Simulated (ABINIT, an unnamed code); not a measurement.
# YbP (Fm-3m): from the cell to the phonon bands, part 3 of 3

How does YbP (Fm-3m) vibrate, and is this structure a minimum?

ABINIT 10.8.3; DFT PBE, scalar-relativistic, plane waves, PseudoDojo norm-conserving, 4f in core pseudopotentials.

So far, highest frequency (cm⁻¹): step 7 (dispersion) 317.

## Step 9: Cross-check with the unnamed code

A second program on the same cell, potentials, cutoff and meshes tests the implementation of the phonon response, not its convergence.

This step: DFT PBE, scalar-relativistic, plane waves, norm-conserving pseudopotentials, 4f in core (unnamed code).

input.yaml reads:

```yaml
crystal:
  lattice:
    - [0.0, 2.7756197326, 2.7756197326]
    - [2.7756197326, 0.0, 2.7756197326]
    - [2.7756197326, 2.7756197326, 0.0]
  atoms:
    - { symbol: Yb, position: [0.5, 0.5, 0.5] }
    - { symbol: P, position: [0.0, 0.0, 0.0] }
kpoints:
  mp_grid: { grid: [8, 8, 8] }
hamiltonian:
  xc: pbe
  pseudopotentials:
    kind: nc
    paw: { Yb: "pseudopotentials/pbe/nc/lanthanide_3plus/Yb.nc.paw" }
    accuracy: standard
scf:
  occupations: { method: gaussian, width: 0.27211 }
output:
  eigenvalues: true
basis:
  ecutwfc: 517.016
phonons:
  method: dfpt
  qmesh: [2, 2, 2]
  temperatures: { t_max: 1000, t_step: 50 }
  qpath:
    path:
      - [[0.0, 0.0, 0.0], [0.5, 0.0, 0.5], [0.625, 0.25, 0.625]]
      - [[0.375, 0.375, 0.75], [0.0, 0.0, 0.0], [0.5, 0.5, 0.5], [0.5, 0.25, 0.75], [0.5, 0.0, 0.5]]
    npoints: 10
  electrical_resistivity: { temperatures: [77, 300], mesh: [16, 16, 16] }
```

Run with:

```sh
$ dft run input.yaml --threads 4 --pin off --max-ram 8192MiB --backend cpu --events-out ev --progress --plain --runs-dir out
```

Numbers of over 12 decimals in the logs are rounded to 6 here.

Log:

```text
Warning: basis.ecutwfc = 517.016 eV is below the records' recommended 680.284656 eV, and the density's cutoff is lower with it unless basis.ecutrho_ratio is high enough to keep the records' density cutoff: compare with a run at a higher cutoff
Engine: dft, aarch64-unknown-linux-gnu
Pseudopotentials: kind: nc
Pseudopotential: Yb, nc, valence charge 11, recommended cutoff 680.284656 eV (normal), <dir>
Pseudopotential: P, nc, valence charge 5, recommended cutoff 598.650497 eV (normal), P.nc.paw (PseudoDojo's, or run here from an input of PseudoDojo's; its table is named by hamiltonian.pseudopotentials.accuracy)
Functional definition: PBE
  parameter kappa = 0.804
  parameter beta = 0.066725
  exchange = pbe_x(kappa = kappa, mu = beta*pi^2/3)
  correlation = pbe_c(beta = beta)
Crystal: 2 atoms, lattice volume = 42.767 Å³
Basis set: ecut = 517.016 eV, 1139 PW (Γ), exchange–correlation on 60×60×60 points (8 copies of the dense FFT grid, shifted against one another)
Bands: 12, of which v1, the nominal top of the filled ones, is band 8 counted from 1 (7 counted from 0)
Symmetry: 48 space group operations
k-points: 29 of 512
Non-local potential: Yb, projectors of the file, l = 0: 2, l = 1: 2, l = 2: 2, l = 3: 2
Non-local potential: P, projectors of the file, l = 0: 2, l = 1: 2, l = 2: 2
Initial density: superposition of atomic densities (chi_scale 0.1, normalization cell)
Initial wavefunctions: pseudopotential atomic-orbital guess
Functional: x = pbe(κ = 0.804, μ = 0.219515), c = pbe(β = 0.066725)
SCF iter   1: F=—  HF=-1459.488868 eV  |F-HF|=—  |Δ(HF+E_count)|=         —  Δρ=4.34e-2  dr2=1.56e0  ethr=3.10e-3  ⟨swp⟩=4.9  Hψ=1882  notcnv=0
preconditioner: auto → Kerker (q_TF=auto, 2.316 Å⁻¹)  [metal: Δε(μ)=0.138 eV  Ē_g=8.635 eV  σ=0.272 eV  W_gap=0.28  n_scr=14 (ndim 8)  ℏωp=16.1 eV  f_vac=0.000  D(μ)=0.10/eV (n_scr^D=0)]
SCF iter   2: F=—  HF=-1459.167016 eV  |F-HF|=—  |Δ(HF+E_count)|=   3.22e-1  Δρ=2.32e-2  dr2=4.00e-1  ethr=3.10e-3  ⟨swp⟩=1.9  Hψ=626  notcnv=0
SCF iter   3: F=—  HF=-1459.078936 eV  |F-HF|=—  |Δ(HF+E_count)|=   8.81e-2  Δρ=4.40e-3  dr2=6.12e-3  ethr=2.50e-3  ⟨swp⟩=2.0  Hψ=568  notcnv=0
SCF iter   4: F=—  HF=-1459.082232 eV  |F-HF|=—  |Δ(HF+E_count)|=   3.30e-3  Δρ=6.15e-4  dr2=1.93e-4  ethr=3.83e-5  ⟨swp⟩=2.4  Hψ=685  notcnv=0
SCF iter   5: F=—  HF=-1459.082240 eV  |F-HF|=—  |Δ(HF+E_count)|=   7.69e-6  Δρ=1.34e-4  dr2=8.43e-6  ethr=1.21e-6  ⟨swp⟩=2.7  Hψ=550  notcnv=0
SCF iter   6: F=—  HF=-1459.082242 eV  |F-HF|=—  |Δ(HF+E_count)|=   1.79e-6  Δρ=3.58e-5  dr2=8.26e-7  ethr=5.27e-8  ⟨swp⟩=2.6  Hψ=458  notcnv=0
SCF iter   7: F=—  HF=-1459.082242 eV  |F-HF|=—  |Δ(HF+E_count)|=   1.03e-7  Δρ=6.23e-6  dr2=1.90e-8  ethr=5.17e-9  ⟨swp⟩=2.2  Hψ=457  notcnv=0
SCF iter   8: F=—  HF=-1459.082242 eV  |F-HF|=—  |Δ(HF+E_count)|=   2.86e-9  Δρ=9.03e-7  dr2=2.16e-10  ethr=1.19e-10  ⟨swp⟩=2.1  Hψ=567  notcnv=0
SCF iter   9: F=-1459.082242 eV  HF=-1459.082242 eV  |F-HF|=1.36e-12  |Δ(HF+E_count)|=  2.09e-11  Δρ=8.96e-8  dr2=2.17e-12  ethr=1.00e-12  ⟨swp⟩=6.2  Hψ=1497  notcnv=0
SCF 1 converged in 9 iterations: F = -1459.082242 eV  dr2 = 2.17e-12
Initial density: read from a saved state, or passed on in memory by an earlier SCF of this step, an earlier step, the calling program or the single point that the run made first
iter 1 solved again at ethr=1.23e-6 eV; its pass at ethr=3.10e-3 eV (dr2=1.96e-4 eV) is discarded
[...]
eigensolver tolerance schedule: the retry pair's looser diagonalisation over-reported the residual by 52472.09 of it (diagonalisation noise at an unbounded share of the residual, at the tolerance the schedule requests for it); recorded, not acted on — ethr = c·dr2/N_el stays at c = 1.0e-1
preconditioner: auto → none  [insulator: Δε(μ)=0.511 eV  Ē_g=8.000 eV  σ=0.272 eV  W_gap=0.66  n_scr=14 (ndim 8)  ℏωp=16.1 eV  f_vac=0.000  D(μ)=0.19/eV (n_scr^D=0)  ε∞_Penn≈5.0]
[...]
SCF iter   7: F=-1459.082242 eV  HF=-1459.082242 eV  |F-HF|=4.32e-12  |Δ(HF+E_count)|=  3.64e-12  Δρ=9.70e-8  dr2=6.22e-12  ethr=1.00e-12  ⟨swp⟩=1.9  Hψ=523  notcnv=0
SCF 2 converged in 7 iterations: F = -1459.082242 eV  dr2 = 6.22e-12
phonons: the bands overlap, so this run is a metal and interpolates without the dipole-dipole term. If the crystal is really an insulator or semiconductor, its LO-TO splitting is missing
NSCF: frozen V_eff on 29 k-points
NSCF: frozen V_eff on 59 k-points
DFPT response loops at q = (0, 0, 0) (fractional): preconditioner auto → Kerker (q_TF=auto, 2.316 Å⁻¹) (partly filled bands, converged f_vac=0.000); β = 1.00, the filter's whole step (`scf.mixing.beta` (0.50) is not read by the response loops under this deck's `scf.mixing.preconditioner`; to damp them name `kerker` or `kerker_dos`, under which they read `scf.mixing.beta`, and type it under 1.00, their step now; both keys bind the ground state too); Broyden in place of MSR1
NSCF: frozen V_eff on 300 k-points
DFPT response loops at q = (0, 0, -0.5) (fractional): mixed as the last ones told, above
NSCF: frozen V_eff on 190 k-points
DFPT response loops at q = (0, -0.5, -0.5) (fractional): mixed as the last ones told, above
SCF iter   1: F=—  HF=-1459.488868 eV  |F-HF|=—  |Δ(HF+E_count)|=         —  Δρ=4.34e-2  dr2=1.56e0  ethr=3.10e-3  ⟨swp⟩=4.9  Hψ=1882  notcnv=0
SCF iter   2: F=—  HF=-1459.167016 eV  |F-HF|=—  |Δ(HF+E_count)|=   3.22e-1  Δρ=2.32e-2  dr2=4.00e-1  ethr=3.10e-3  ⟨swp⟩=1.9  Hψ=626  notcnv=0
SCF iter   3: F=—  HF=-1459.078936 eV  |F-HF|=—  |Δ(HF+E_count)|=   8.81e-2  Δρ=4.40e-3  dr2=6.12e-3  ethr=2.50e-3  ⟨swp⟩=2.0  Hψ=568  notcnv=0
SCF iter   4: F=—  HF=-1459.082232 eV  |F-HF|=—  |Δ(HF+E_count)|=   3.30e-3  Δρ=6.15e-4  dr2=1.93e-4  ethr=3.83e-5  ⟨swp⟩=2.4  Hψ=685  notcnv=0
SCF iter   5: F=—  HF=-1459.082240 eV  |F-HF|=—  |Δ(HF+E_count)|=   7.69e-6  Δρ=1.34e-4  dr2=8.43e-6  ethr=1.21e-6  ⟨swp⟩=2.7  Hψ=550  notcnv=0
SCF iter   6: F=—  HF=-1459.082242 eV  |F-HF|=—  |Δ(HF+E_count)|=   1.79e-6  Δρ=3.58e-5  dr2=8.26e-7  ethr=5.27e-8  ⟨swp⟩=2.6  Hψ=458  notcnv=0
SCF iter   7: F=—  HF=-1459.082242 eV  |F-HF|=—  |Δ(HF+E_count)|=   1.03e-7  Δρ=6.23e-6  dr2=1.90e-8  ethr=5.17e-9  ⟨swp⟩=2.2  Hψ=457  notcnv=0
SCF iter   8: F=—  HF=-1459.082242 eV  |F-HF|=—  |Δ(HF+E_count)|=   2.86e-9  Δρ=9.03e-7  dr2=2.16e-10  ethr=1.19e-10  ⟨swp⟩=2.1  Hψ=567  notcnv=0
SCF iter   9: F=-1459.082242 eV  HF=-1459.082242 eV  |F-HF|=1.36e-12  |Δ(HF+E_count)|=  1.57e-11  Δρ=8.93e-8  dr2=2.12e-12  ethr=1.00e-12  ⟨swp⟩=3.0  Hψ=906  notcnv=0
SCF 3 converged in 9 iterations: F = -1459.082242 eV  dr2 = 2.12e-12
NSCF: frozen V_eff on 29 k-points
NSCF: frozen V_eff on 29 k-points
[...]
SCF converged after 9 iterations
Free energy (F): -1459.082242 eV
Harris-Foulkes:  -1459.082242 eV  (|F-HF|=1.36e-12)
Internal energy: -1459.075316 eV  (E = F + TS)
E sigma→0 (E₀):  -1459.078779 eV
Entropy (-TS):   -0.006925 eV (-3.463 meV/atom)
Fermi energy:    9.912246 eV
--- Per-component energies (eV) ---
  E_band       = -134.141373
  E_kinetic    = 389.369088
  E_local      = -645.186037  (includes V_loc(G=0)·N_el)
  E_nonlocal   = -1.898625
  E_hartree    = 200.169209
  E_xc         = -377.877281
  E_vxc        = -276.764196  (∫ρ·V_xc dr)
  E_ewald      = -1023.651671
  E_smearing   = -0.006925  (= −TS)
  E_closure    = -0.000000  (closes the sum)
  Σ components = -1459.082242   (vs F -1459.082242, Δ=0.00e0)
--- Band table (eV; the first three rows and the last of 29) ---
  k-point 0: bands = [... 4 lower, -0.9746, 10.4415, 10.4415, 10.4415, 11.6153, 11.6153, 11.6153, 12.4252]
  k-point 1: bands = [... 4 lower, -0.7578, 9.1214, 9.6592, 9.6592, 11.9642, 11.9642, 12.0280, 13.4524]
  k-point 2: bands = [... 4 lower, -0.1657, 7.2764, 8.7003, 8.7003, 12.3885, 12.7532, 12.7532, 15.3279]
  k-point 28: bands = [... 4 lower, 0.7520, 7.3558, 7.3981, 7.3981, 13.1799, 13.1799, 13.6879, 15.7200]
--- Phonons (Γ-DFPT): 2 representative perturbations + reference (Σ response iterations 7) ---
  ASR residual: 6.268e-5 → 0.000e0 eV/Å²; symmetrization residual: 1.352e-7 eV/Å²
  ASR residual per site (eV/Å²): 6.27e-5 1.08e-5
  Γ frequencies (cm⁻¹): 0.00 0.00 0.00 236.02 236.02 236.02
--- Phonons (arbitrary-q DFPT): 3 irreducible q on the 2×2×2 mesh ---
  q = [0.0000, 0.0000, 0.0000] (star 1, of the zone-centre solve; hermiticity 5.02e-8, symmetrization 1.17e-14): -0.00 0.00 0.00 236.02 236.02 236.02
  q = [0.0000, 0.0000, -0.5000] (star 4, 2 solved perturbations on 150 of 512 k-point pairs; hermiticity 2.59e-14, symmetrization 4.63e-14, the responses' own estimated error 2.8e-7 eV/Å²): 96.19 96.19 155.45 256.88 256.88 317.28
  q = [0.0000, -0.5000, -0.5000] (star 3, 4 solved perturbations in 308 linear systems a pass and spin channel, the states on 95 of 512 k-point pairs; hermiticity 1.52e-9, symmetrization 7.36e-14, the responses' own estimated error 2.8e-7 eV/Å²): 83.36 83.36 104.07 246.91 246.91 288.05
  sum rule: each row above includes the acoustic sum rule's correction from the zone centre's row sums; it moved no ω² by more than (0.31 cm⁻¹)²
  mesh force constants: q→R imaginary residual 2.73e-17; ASR residual 6.268e-5 → 0.000e0 eV/Å²; symmetrization residual 7.994e-15 eV/Å²
  interpolated dispersion: 62 rows × 6 modes
  density of states and harmonic sums: on the 20×20×20 q-mesh, interpolated from the force constants of a 2×2×2 supercell (no non-analytic term)
  largest difference from the sums on the solved wave vectors: F 7.37e-2 eV, S 1.06e-4 and C_V 3.23e-5 eV/K
  zero-point energy: 0.068043 eV/cell   skipped modes (ω ≤ 0): 3   left out of the sums: 6.25e-5 of the cell's modes: C_V's classical limit lies that fraction below 3 k_B per atom; for a crystal, a wire or a layer, F and S can be off by more, and a phonons.interpolated_qmesh denser along its periods is the remedy for the sampling
--- Electrical resistivity: potentials and phonons of a 2×2×2 supercell ---
  scattering by harmonic phonons alone, with no dipole-dipole term; scattering by other electrons, impurities, surfaces and spin disorder is left out, and so is spin–orbit coupling
  the resistivity is that of a variational response, whose dependence on the energy is improved iteratively
  at the Fermi level of each mesh (of a tensor a third of its trace):
           mesh   spin    states/(eV spin)  plasma energy (eV)         λ      λ_tr    ħω_log (meV)
       16×16×16                     0.1005              2.4225    0.1081    0.1152          24.350
          8×8×8                     0.0969              2.0993    0.0966    0.1007          25.321
          4×4×4                     0.0782              1.6996    0.0804    0.0837          24.159
  resistivity on the deck's mesh, µΩ·cm:
     T (K)       trace/3  mesh converged            xx            yy            zz    lowest order   relaxation time
     77.00      1.5870e0              no      1.5870e0      1.5870e0      1.5870e0        2.0127e0          1.5504e0
    300.00      2.0960e1              no      2.0960e1      2.0960e1      2.0960e1        2.1375e1          1.9995e1
  mean free path at 77 K (of a tensor a third of its trace): 443 nm by what each carries, 377 by the Fermi surface alone
  mean free path at 300 K (of a tensor a third of its trace): 30.3 nm by what each carries, 28.5 by the Fermi surface alone
  the resistivity times a path that all electrons share, by the Fermi surface of the deck's mesh alone (a third of the trace): 5.980e-15 Ω·m²
  not converged in the mesh (λ; λ_tr; the resistivity at 77 K by 14.89 %; the resistivity at 300 K by 15.18 %): between neighbouring meshes, the two finest first, λ moves by 10.65 % and 16.72 %, λ_tr by 12.60 % and 16.88 % and the resistivity by up to 15.18 % and 51.40 %; an estimate, no bound, puts it up to 7.9e-7 % above the Boltzmann equation's exact value after up to 3 iterations (at most 30 are made, fewer where the estimate is under 1.0e-6 % of each spin channel's own resistivity)
  vibrations of 8 cells: unjudged by the run; compare a larger repeat
  the changes of the potential over all sites missed a rigid shift's by 0.00 % (the site terms' by 0.00 %)
  at the force constants' own smearing the fine mesh and the k-points of their solves give squared frequencies that differ by 2.3 % of the larger at the most, at (0, 0, 0)
```

The job ended after 24 s (4 threads of Arm Neoverse V2, shared host; peak memory 0.92 GiB).

Numbers from this step:

* sum-rule residual before enforcement: 6.27e-5 eV/Å²
* mean frequency: 182.9 cm⁻¹
* Debye temperature (second moment): 375 K
* logarithmic mean frequency: 160.8 cm⁻¹
* highest optical zone-centre mode (no LO-TO term): 236.0 cm⁻¹
* lowest optical zone-centre mode: 236.0 cm⁻¹
* zero-point energy per atom: 34.02 meV
* heat capacity at 300 K: 23.13 J/(mol atoms K)
* vibrational entropy at 300 K: 32.37 J/(mol atoms K)

## Step 10: The two compared: ABINIT PseudoDojo and the unnamed code, PseudoDojo

Numbers from this step:

* root-mean-square difference: 0.02 cm⁻¹
* largest difference: 0.03 cm⁻¹
* root-mean-square difference on the path: 0 cm⁻¹
* largest difference on the path: 0.1 cm⁻¹

The interpolated bands of the two lie on top of each other.

At the solved wavevectors the largest difference (acoustic modes at Γ apart) is 0.009 % of the highest mode.

## Step 11: Outcome

- space group after relaxation: Fm-3m
- volume per atom: 21.4 Å³
- highest optical zone-centre mode (no LO-TO term): 236 cm⁻¹
- q mesh: 2×2×2
- lowest mode on the q mesh (acoustic ones at the zone centre apart): 83.4 cm⁻¹
- zero-point energy per atom: 34.0 meV
- heat capacity at 300 K: 23.1 J/(mol atoms K)
- vibrational entropy at 300 K: 32.4 J/(mol atoms K)
- imaginary modes on the q mesh: none
- largest difference from the unnamed code, PseudoDojo: 0.03 cm⁻¹

In words: YbP (Fm-3m) is dynamically stable on the 2×2×2 mesh; its spectrum reaches 317 cm⁻¹. At the PBE level the optical modes of YbP (Fm-3m) at the zone centre lie at 236 cm⁻¹. The base run prints -3.6 GPa, mostly the error of a finite basis; the relaxation, with a smoothed and higher cutoff, had brought the cell to rest. An error of this size shows a cutoff that is short for these files. ABINIT PseudoDojo and the unnamed code, PseudoDojo agree to 0.03 cm⁻¹ (0.009 % of the highest mode compared) on all solved modes but the acoustic ones at Γ, without the LO-TO term. These are harmonic frequencies at zero temperature: anharmonic shifts and linewidths and thermal expansion are left out. Spin-orbit coupling is left out, which can matter for the heavy elements here. In a metal the frequencies hang on the k mesh and the smearing, most of all near Kohn anomalies. The 4f electrons are frozen in the core as for a trivalent ion, so their moments and any magnetic order are left out. The unnamed code warns that the cutoff lies 24 % under the one recommended for these files; agreement at one cutoff is not convergence. Electron-phonon sums were run after this but are left out, since no second program bore their λ out within 30 %; a λ that a log prints is not taken as a result. The q mesh stands for a supercell only 7.9 Å across, so branches between the solved wavevectors are rough.

[Host names and launcher messages were left out of these logs when they were recorded.]

[Logs are printed without paths, hosts, clocks, repeated set-up lines and the standing remarks that a program may print on its own settings, such as how far it seeks lower states.]

[Hosts, paths, dates, database ids (printed as entryN), source tags and the programs' standing remarks are cut or masked in the printed files.]
